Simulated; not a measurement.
# SiC (P6_3mc): the host for defect calculations, part 3 of 3

Before any defect goes in: SiC (P6_3mc) at rest, and how it screens a charge.

Plane-wave PAW DFT, r2SCAN; relaxation of the host's cell and atoms (the session's first sound run).

So far. Step 3 (Dielectric tensors of the host): The principal values of the electronic dielectric tensor are 7.09, 7.09 and 7.40. The principal values of the static dielectric tensor are 10.40, 10.40 and 11.11.

### Step 7. Defect free supercell relaxed from displaced atoms

This step: plane-wave PAW DFT, r2SCAN; relaxation of the defect-free supercell from random displacements, a test of the host's stability.

pristine.rattled/input.yaml reads:

```yaml
crystal:
  lattice:
    - [9.2328025236, 5.3305610224, 0.0]
    - [-9.2328025236, 5.3305610224, 0.0]
    - [0.0, 0.0, 10.0764523318]
  atoms:
    - { symbol: Si, position: [0.0, 0.0, 0.4998480213] }
    - { symbol: Si, position: [0.1666666666, 0.3333333334, 0.4998480213] }
    - { symbol: Si, position: [0.3333333334, 0.1666666666, 0.4998480213] }
    - { symbol: Si, position: [0.0, 0.3333333334, 0.2499134614] }
    - { symbol: Si, position: [0.1666666666, 0.1666666667, 0.2499134614] }
    - { symbol: Si, position: [0.3333333334, 0.0, 0.2499134614] }
    - { symbol: Si, position: [0.0, 0.1666666666, 0.7499140031] }
    - { symbol: Si, position: [0.1666666666, 0.0, 0.7499140031] }
    - { symbol: Si, position: [0.3333333334, 0.3333333333, 0.7499140031] }
    - { symbol: Si, position: [0.0, 0.0, 0.9998483928] }
    - { symbol: Si, position: [0.1666666666, 0.3333333334, 0.9998483928] }
    - { symbol: Si, position: [0.3333333334, 0.1666666666, 0.9998483928] }
    - { symbol: C, position: [0.0, 0.0, 0.18727964] }
    - { symbol: C, position: [0.1666666666, 0.3333333334, 0.18727964] }
    - { symbol: C, position: [0.3333333334, 0.1666666666, 0.18727964] }
    - { symbol: C, position: [0.0, 0.0, 0.6872828579] }
    - { symbol: C, position: [0.1666666666, 0.3333333334, 0.6872828579] }
    - { symbol: C, position: [0.3333333334, 0.1666666666, 0.6872828579] }
    - { symbol: C, position: [0.0, 0.3333333334, 0.4379478862] }
    - { symbol: C, position: [0.1666666666, 0.1666666667, 0.4379478862] }
    - { symbol: C, position: [0.3333333334, 0.0, 0.4379478862] }
    - { symbol: C, position: [0.0, 0.1666666666, 0.9379457373] }
    - { symbol: C, position: [0.1666666666, 0.0, 0.9379457373] }
    - { symbol: C, position: [0.3333333334, 0.3333333333, 0.9379457373] }
    - { symbol: Si, position: [0.0, 0.5, 0.4998480213] }
    - { symbol: Si, position: [0.1666666666, 0.8333333333, 0.4998480213] }
    - { symbol: Si, position: [0.3333333334, 0.6666666666, 0.4998480213] }
    - { symbol: Si, position: [0.0, 0.8333333333, 0.2499134614] }
    - { symbol: Si, position: [0.1666666666, 0.6666666667, 0.2499134614] }
    - { symbol: Si, position: [0.3333333334, 0.5, 0.2499134614] }
[... 60 atom lines left out ...]
    - { symbol: C, position: [0.5, 0.8333333333, 0.4379478862] }
    - { symbol: C, position: [0.6666666666, 0.6666666667, 0.4379478862] }
    - { symbol: C, position: [0.8333333333, 0.5, 0.4379478862] }
    - { symbol: C, position: [0.5, 0.6666666666, 0.9379457373] }
    - { symbol: C, position: [0.6666666666, 0.5, 0.9379457373] }
    - { symbol: C, position: [0.8333333333, 0.8333333333, 0.9379457373] }
basis:
  ecutwfc: 500
  xc_grid: 2
hamiltonian:
  xc: r2scan
kpoints:
  mp_grid: { grid: [1, 1, 1] }
scf:
  occupations: { method: fermi_dirac, width: 0.01 }
  max_iter: 80
output:
  forces: true
relax:
  f_tol: 0.01
  max_steps: 120
  random_displacement: { amplitude: 0.08, seed: 583 }
checkpoint:
  write: "../pristine.rattled.run"
  compress: false
  write_wavefunctions: false
  write_every: 100000
```

The run is started by

```sh
> dft run input.yaml --threads 4 --pin off --max-ram 9420MiB --backend cpu --events-out ev --progress --plain --runs-dir out
```

Numbers of over 12 decimals in the logs are rounded to 6 here.

Log:

```text
[...]
Crystal: 96 atoms, lattice volume = 991.846 Å³
Basis set: ecut = 500 eV, 25243 PW (Γ), exchange–correlation on 160×160×150 points (8 copies of the dense FFT grid, shifted against one another)
Bands: 288, of which v1, the nominal top of the filled ones, is band 192 counted from 1 (191 counted from 0)
Symmetry: 1 space group operations
k-points: 1
[...]
SCF iter   1: F=—  HF=-42773.200850 eV  |F-HF|=—  |Δ(HF+E_count)|=         —  Δρ=6.17e-3  dr2=3.06e-1  dr2_τ=9.63e0  ethr=1.77e-3  ⟨swp⟩=6.0  Hψ=1338  notcnv=0  defer=46
[...]
SCF iter   7: F=-42775.335939 eV  HF=-42775.335939 eV  |F-HF|=2.17e-8  |Δ(HF+E_count)|=   1.10e-6  Δρ=3.07e-6  dr2=1.04e-7  dr2_τ=1.09e-8  ethr=6.51e-10  ⟨swp⟩=4.0  Hψ=753  notcnv=0
SCF 1 converged in 7 iterations: F = -42775.335939 eV  dr2 = 1.04e-7
[...]
relax step   1: F+E_penalty+E_count = -42775.33593919 eV  Δ(F+E_penalty+E_count) = +0.000e0 eV  max|allowed force component| = 3.352e0 eV/Å  Δτ_max = 0.0000 Å  (7 SCF iters, dr2 threshold 2.50e-6 eV, accepted)
[...]
relax step   2: F+E_penalty+E_count = -42781.01190064 eV  Δ(F+E_penalty+E_count) = -5.676e0 eV  max|allowed force component| = 2.071e0 eV/Å  Δτ_max = 0.1017 Å  (6 SCF iters, dr2 threshold 1.00e-4 eV, accepted)
relax step   3: F+E_penalty+E_count = -42783.15813308 eV  Δ(F+E_penalty+E_count) = -2.146e0 eV  max|allowed force component| = 3.192e-2 eV/Å  Δτ_max = 0.0722 Å  (6 SCF iters, dr2 threshold 1.00e-4 eV, accepted)
relax step   4: F+E_penalty+E_count = -42783.15813319 eV  Δ(F+E_penalty+E_count) = -1.032e-7 eV  max|allowed force component| = 3.188e-2 eV/Å  Δτ_max = 0.0000 Å  (3 SCF iters, accepted)
SCF iter   1: F=—  HF=-42783.158674 eV  |F-HF|=—  |Δ(HF+E_count)|=         —  Δρ=2.36e-4  dr2=6.00e-4  dr2_τ=5.78e-4  ethr=2.60e-6  ⟨swp⟩=3.0  Hψ=433  notcnv=0  defer=24
[...]
SCF iter   5: F=-42783.158957 eV  HF=-42783.158957 eV  |F-HF|=1.13e-9  |Δ(HF+E_count)|=   8.50e-8  Δρ=8.01e-7  dr2=6.11e-9  dr2_τ=1.02e-9  ethr=2.60e-11  ⟨swp⟩=4.0  Hψ=723  notcnv=0
SCF 5 converged in 5 iterations: F = -42783.158957 eV  dr2 = 6.11e-9
relax step   5: F+E_penalty+E_count = -42783.15895695 eV  Δ(F+E_penalty+E_count) = -8.238e-4 eV  max|allowed force component| = 6.282e-4 eV/Å  Δτ_max = 0.0024 Å  (5 SCF iters, accepted)
[...]
SCF iter   2: F=-42783.158957 eV  HF=-42783.158957 eV  |F-HF|=6.26e-10  |Δ(HF+E_count)|=  2.47e-10  Δρ=3.73e-7  dr2=1.10e-9  dr2_τ=7.49e-11  ethr=1.59e-12  ⟨swp⟩=3.0  Hψ=574  notcnv=0
SCF 6 converged in 2 iterations: F = -42783.158957 eV  dr2 = 1.10e-9
SCF converged after 2 iterations
Free energy (F): -42783.158957 eV
[...]
Internal energy: -42783.158957 eV  (E = F + TS)
E sigma→0 (E₀):  -42783.158957 eV
Fermi energy:    10.751412 eV
[...]
--- Forces (eV/Å), atoms counted from 1 ---
  atom   1  Si    -0.00037859    -0.00022498     0.00027435
  atom   2  Si    -0.00024622    -0.00013252    -0.00004081
  atom   3  Si    -0.00014057     0.00045245     0.00042030
  atom   4  Si     0.00006431     0.00024525     0.00027494
  atom   5  Si     0.00004609    -0.00022337    -0.00001402
  atom   6  Si    -0.00005695    -0.00034852    -0.00001673
  atom   7  Si    -0.00009159    -0.00011726     0.00039107
  atom   8  Si     0.00015168     0.00025490     0.00003099
  atom   9  Si     0.00017869    -0.00033092     0.00015643
  atom  10  Si    -0.00009264     0.00009790    -0.00015872
  atom  11  Si     0.00010424    -0.00013461    -0.00046444
  atom  12  Si    -0.00000853    -0.00027064    -0.00043578
  atom  13  C     -0.00025207     0.00026720     0.00020207
  atom  14  C     -0.00009392     0.00005840     0.00003796
  atom  15  C     -0.00003563    -0.00006457    -0.00039500
  atom  16  C     -0.00009305    -0.00002784    -0.00005397
  atom  17  C      0.00020520     0.00009512     0.00012101
  atom  18  C      0.00009839     0.00016854    -0.00011209
  atom  19  C     -0.00014748    -0.00042203     0.00038340
  atom  20  C     -0.00010993    -0.00029157    -0.00046092
  atom  21  C     -0.00003118     0.00002495    -0.00017977
  atom  22  C     -0.00016839     0.00006779    -0.00040744
  atom  23  C      0.00000587     0.00016949     0.00031266
  atom  24  C      0.00009566     0.00007749    -0.00002545
  atom  25  Si    -0.00044721     0.00044205     0.00006122
  atom  26  Si     0.00005289    -0.00017454     0.00038670
  atom  27  Si    -0.00016103     0.00018495     0.00024852
  atom  28  Si    -0.00011173     0.00030837    -0.00003557
  atom  29  Si     0.00025212     0.00016396     0.00025670
  atom  30  Si    -0.00003109     0.00019225    -0.00016409
  atom  31  Si     0.00014379    -0.00012298     0.00011439
  atom  32  Si     0.00000579    -0.00017007     0.00013132
  atom  33  Si     0.00004292     0.00013164    -0.00025548
  atom  34  Si     0.00014998     0.00030890    -0.00018006
  atom  35  Si     0.00034489    -0.00021374    -0.00000070
  atom  36  Si    -0.00027518    -0.00032425    -0.00003386
  atom  37  C     -0.00021644    -0.00008701    -0.00004185
  atom  38  C     -0.00014330     0.00011300    -0.00045541
  atom  39  C      0.00018820    -0.00006801     0.00030259
  atom  40  C      0.00003084    -0.00014376    -0.00065996
[...]
atom  85  C     -0.00024399    -0.00000668     0.00011230
  atom  86  C      0.00037172    -0.00008436    -0.00049445
  atom  87  C      0.00002361     0.00008940    -0.00012851
  atom  88  C      0.00028220     0.00010793     0.00007633
  atom  89  C      0.00009849    -0.00036565     0.00021116
  atom  90  C     -0.00014563     0.00016700     0.00012707
  atom  91  C     -0.00028355    -0.00010403    -0.00037325
  atom  92  C      0.00033696    -0.00000791    -0.00006905
  atom  93  C     -0.00004458    -0.00022355    -0.00003115
  atom  94  C      0.00004066    -0.00004970    -0.00001566
  atom  95  C      0.00015135     0.00020651    -0.00026599
  atom  96  C     -0.00004827    -0.00015298     0.00001675
  max |Σ_I F_I| component: 3.41e-3 eV/Å
--- Relaxed structure (5 steps of the walk, 5 accepted, 0 SCFs on fresh bases) ---
  F+E_penalty+E_count = -42783.15895695 eV   max|allowed force component| = 6.282e-4 eV/Å
  atoms:
    - { symbol: Si, position: [0.000511, 0.000297, 0.500339] }
    - { symbol: Si, position: [0.167177, 0.333632, 0.500341] }
    - { symbol: Si, position: [0.333842, 0.166964, 0.500341] }
    - { symbol: Si, position: [0.000507, 0.333631, 0.249996] }
    - { symbol: Si, position: [0.167174, 0.166965, 0.249999] }
    - { symbol: Si, position: [0.333841, 0.000299, 0.250000] }
    - { symbol: Si, position: [0.000509, 0.166967, 0.749997] }
    - { symbol: Si, position: [0.167173, 0.000300, 0.749998] }
    - { symbol: Si, position: [0.333841, 0.333635, 0.749998] }
    - { symbol: Si, position: [0.000506, 0.000298, 1.000342] }
    - { symbol: Si, position: [0.167172, 0.333633, 1.000343] }
    - { symbol: Si, position: [0.333838, 0.166967, 1.000344] }
    - { symbol: C, position: [0.000506, 0.000295, 0.187366] }
    - { symbol: C, position: [0.167174, 0.333631, 0.187366] }
    - { symbol: C, position: [0.333841, 0.166965, 0.187369] }
    - { symbol: C, position: [0.000508, 0.000299, 0.687364] }
    - { symbol: C, position: [0.167174, 0.333634, 0.687364] }
    - { symbol: C, position: [0.333840, 0.166967, 0.687366] }
    - { symbol: C, position: [0.000511, 0.333633, 0.438252] }
    - { symbol: C, position: [0.167177, 0.166966, 0.438257] }
    - { symbol: C, position: [0.333841, 0.000298, 0.438256] }
    - { symbol: C, position: [0.000506, 0.166965, 0.938257] }
    - { symbol: C, position: [0.167172, 0.000299, 0.938254] }
    - { symbol: C, position: [0.333838, 0.333633, 0.938256] }
    - { symbol: Si, position: [0.000508, 0.500296, 0.500342] }
    - { symbol: Si, position: [0.167175, 0.833631, 0.500340] }
    - { symbol: Si, position: [0.333842, 0.666964, 0.500341] }
    - { symbol: Si, position: [0.000504, 0.833628, 0.249999] }
    - { symbol: Si, position: [0.167172, 0.666964, 0.249997] }
    - { symbol: Si, position: [0.333840, 0.500298, 0.249999] }
    - { symbol: Si, position: [0.000507, 0.666968, 0.749998] }
    - { symbol: Si, position: [0.167175, 0.500301, 0.749998] }
    - { symbol: Si, position: [0.333840, 0.833634, 0.750002] }
    - { symbol: Si, position: [0.000504, 0.500299, 1.000340] }
    - { symbol: Si, position: [0.167171, 0.833634, 1.000343] }
    - { symbol: Si, position: [0.333840, 0.666966, 1.000342] }
    - { symbol: C, position: [0.000507, 0.500297, 0.187364] }
    - { symbol: C, position: [0.167173, 0.833631, 0.187369] }
    - { symbol: C, position: [0.333840, 0.666966, 0.187365] }
    - { symbol: C, position: [0.000507, 0.500300, 0.687368] }
    - { symbol: C, position: [0.167175, 0.833634, 0.687366] }
    - { symbol: C, position: [0.333842, 0.666969, 0.687367] }
    - { symbol: C, position: [0.000506, 0.833626, 0.438254] }
    - { symbol: C, position: [0.167175, 0.666964, 0.438255] }
    - { symbol: C, position: [0.333842, 0.500298, 0.438254] }
    - { symbol: C, position: [0.000503, 0.666967, 0.938255] }
    - { symbol: C, position: [0.167171, 0.500299, 0.938254] }
    - { symbol: C, position: [0.333839, 0.833633, 0.938259] }
    - { symbol: Si, position: [0.500509, 0.000300, 0.500341] }
    - { symbol: Si, position: [0.667177, 0.333632, 0.500345] }
    - { symbol: Si, position: [0.833844, 0.166966, 0.500341] }
    - { symbol: Si, position: [0.500508, 0.333630, 0.249998] }
    - { symbol: Si, position: [0.667174, 0.166966, 0.249999] }
    - { symbol: Si, position: [0.833841, 0.000300, 0.249998] }
    - { symbol: Si, position: [0.500507, 0.166966, 0.750001] }
    - { symbol: Si, position: [0.667174, 0.000303, 0.749999] }
    - { symbol: Si, position: [0.833840, 0.333633, 0.749999] }
    - { symbol: Si, position: [0.500505, 0.000300, 1.000344] }
    - { symbol: Si, position: [0.667171, 0.333632, 1.000343] }
    - { symbol: Si, position: [0.833839, 0.166967, 1.000342] }
    - { symbol: C, position: [0.500506, 0.000299, 0.187369] }
    - { symbol: C, position: [0.667174, 0.333631, 0.187365] }
    - { symbol: C, position: [0.833841, 0.166966, 0.187365] }
    - { symbol: C, position: [0.500506, 0.000301, 0.687366] }
    - { symbol: C, position: [0.667172, 0.333632, 0.687369] }
    - { symbol: C, position: [0.833842, 0.166967, 0.687366] }
    - { symbol: C, position: [0.500511, 0.333633, 0.438255] }
    - { symbol: C, position: [0.667177, 0.166965, 0.438254] }
    - { symbol: C, position: [0.833843, 0.000299, 0.438255] }
    - { symbol: C, position: [0.500502, 0.166966, 0.938256] }
    - { symbol: C, position: [0.667171, 0.000300, 0.938257] }
    - { symbol: C, position: [0.833839, 0.333633, 0.938253] }
    - { symbol: Si, position: [0.500509, 0.500300, 0.500342] }
    - { symbol: Si, position: [0.667177, 0.833636, 0.500342] }
    - { symbol: Si, position: [0.833837, 0.666963, 0.500342] }
    - { symbol: Si, position: [0.500506, 0.833634, 0.250000] }
    - { symbol: Si, position: [0.667172, 0.666964, 0.250000] }
    - { symbol: Si, position: [0.833840, 0.500295, 0.249998] }
    - { symbol: Si, position: [0.500507, 0.666967, 0.750000] }
    - { symbol: Si, position: [0.667173, 0.500300, 0.750002] }
    - { symbol: Si, position: [0.833842, 0.833635, 0.750000] }
    - { symbol: Si, position: [0.500504, 0.500299, 1.000344] }
    - { symbol: Si, position: [0.667172, 0.833632, 1.000343] }
    - { symbol: Si, position: [0.833836, 0.666965, 1.000344] }
    - { symbol: C, position: [0.500506, 0.500297, 0.187366] }
    - { symbol: C, position: [0.667173, 0.833633, 0.187369] }
    - { symbol: C, position: [0.833838, 0.666963, 0.187368] }
    - { symbol: C, position: [0.500506, 0.500301, 0.687366] }
    - { symbol: C, position: [0.667176, 0.833637, 0.687366] }
    - { symbol: C, position: [0.833839, 0.666965, 0.687366] }
    - { symbol: C, position: [0.500509, 0.833632, 0.438257] }
    - { symbol: C, position: [0.667173, 0.666968, 0.438256] }
    - { symbol: C, position: [0.833842, 0.500298, 0.438256] }
    - { symbol: C, position: [0.500506, 0.666966, 0.938256] }
    - { symbol: C, position: [0.667170, 0.500298, 0.938258] }
    - { symbol: C, position: [0.833839, 0.833633, 0.938256] }
```

The job ended after 51 s (4 threads of Arm Neoverse V1, shared host; peak memory 1.5 GiB).

Step by step:

```csv
step,energy less that of the first step (eV),largest force component (eV/Å)
1,0.0000,3.3522
2,-5.6760,2.0707
3,-7.8222,0.0319
4,-7.8222,0.0319
5,-7.8230,0.0006
```

The relaxation ends 81 meV an atom lower than the displaced start, with a largest force component of 6.3e-4 eV/Å.

### Step 8. Results

```yaml
primitive_cell_vectors_lengths: 3.078, 3.078, 10.076 Å
electronic_dielectric_constant: principal values (7.09, 7.09, 7.40)
static_dielectric_constant: principal values (10.40, 10.40, 11.11)
gap_on_the_k_mesh_of_the_response_run_pbesol: 2.23 eV
supercell_relaxed_in_its_symmetry_less_the_displaced_and_relaxed_one: 0.000 eV
energy_an_atom_at_the_zone_centre_alone_less_that_on_the_dense_mesh: 0.009 eV
```

**Reading.** Step 7: The energy fell by 7.823 eV from the randomly displaced start; the atoms end within 0.005 Å of the sites as typed, once the mean shift is taken out. The displaced cell ends within 0.01 eV of the symmetric one relaxed in its symmetry, so no lower structure shows in this supercell. The k-mesh can miss the band edges, so this gap is an upper bound at this level. All at zero temperature.

[Logs are printed without paths, hosts, clocks, repeated set-up lines and the standing remarks that a program may print on its own settings, such as how far it seeks lower states.]

[Hosts, paths, dates, database ids (printed as entryN), source tags and the programs' standing remarks are cut or masked in the printed files.]

[Runs of the host that timed out are not shown.]

[For some hosts the program warned that the k-mesh of the response run may be too coarse for force constants and the static dielectric constant; such warnings are not always shown.]
